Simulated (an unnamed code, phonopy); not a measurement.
## LiH: free energy at 0 K against volume, fitted and tested on a withheld row

The database entry behind the starting cell differs from later determinations by our own check (the deuteride, about 0.2 % short), so it need not match the best structure at ambient conditions.

System: LiH, 1 Li and 1 H in the cell, space group Fm-3m. From the study “LiH (Fm-3m): thermal expansion from first principles”.

Method: DFT LDA, scalar-relativistic, plane waves, PAW (unnamed code).

Computed values, one withheld:

| volume (Å³/atom) | free energy at 0 K (meV/atom) |
| --- | --- |
| 7.464 | 6.80 |
| 7.5765 | ? |
| 7.668 | 4.39 |
| 7.8776 | 3.33 |
| 8.0929 | 3.58 |
| 8.3141 | 5.09 |
| 8.5414 | 7.82 |

**Question.** Choose a law, fit it, and give the withheld free energy at 0 K (volume = 7.5765 Å³/atom).

**Law.** Energy against volume follows the Birch–Murnaghan form, which is a polynomial in the Eulerian strain: third order, a cubic in t = (V/7.8776)^(−2/3) − 1. In symbols, E = c0 + c1 t + c2 t² + c3 t³, with free energy at 0 K in meV/atom.

**Fit.** Least squares on 6 rows gives c0 = 3.3308, c1 = 22.1133, c2 = 2011.26 and c3 = -728.526.

| volume (Å³/atom) | t | computed | fit | computed − fit |
| --- | --- | --- | --- | --- |
| 7.464 | 0.036609 | 6.80 | 6.800 | 0.000 |
| 7.668 | 0.018141 | 4.39 | 4.389 | 0.001 |
| 7.8776 | 0 | 3.33 | 3.331 | -0.001 |
| 8.0929 | -0.017815 | 3.58 | 3.579 | 0.001 |
| 8.3141 | -0.035314 | 5.09 | 5.090 | 0.000 |
| 8.5414 | -0.052506 | 7.82 | 7.820 | 0.000 |

The slope vanishes at t = -0.005481, so the minimum lies at V = 7.8776 × (1 + t)^(−3/2) = 7.943 Å³/atom. There B = V d²E/dV² = (4/9)(1 + t)² (d²E/dt²) / V = 35.9 GPa.

**Prediction.** At volume = 7.5765 Å³/atom, t = 0.026322, so the law predicts 5.293 meV/atom. The computed value is 5.29 meV/atom, within one unit of its last digit of the prediction. The row lies between fitted rows, so this is an interpolation. The miss is of the size of the rounding of the printed values.

Measured cost of this study's runs, whether or not they are used above (unnamed code, LDA, LiH, 2 atoms), all on 4 threads of Arm Neoverse V2, shared host:

| run | k-mesh | cutoff | q-mesh | runs | wall time |
| --- | --- | --- | --- | --- | --- |
| SCF | 8×8×8 | 420 eV | – | 1 | 0.64 s |
| cell relaxation | 10×10×10 | 420 eV | – | 2 | 0.36 to 0.8 s each |
| cell relaxation | 12×12×12 | 420 eV | – | 1 | 0.71 s |
| cell relaxation | 12×12×12 | 550 eV | – | 1 | 0.66 s |
| DFPT phonons and thermal expansion | 12×12×12 | 550 eV | 4×4×4 | 1 | 2.9 min |
| DFPT phonons and thermal expansion | 20×20×20 | 487.2 eV | 4×4×4 | 1 | 9.7 min |
| DFPT phonons and thermal expansion | 14×14×14 | 487.2 eV | 7×7×7 | 1 | 17 min |

[Hosts, paths, dates, database ids (printed as entryN), source tags and the programs' standing remarks are cut or masked in the printed files.]

[A step with changed settings may run another functional than the one named; its input shows which.]
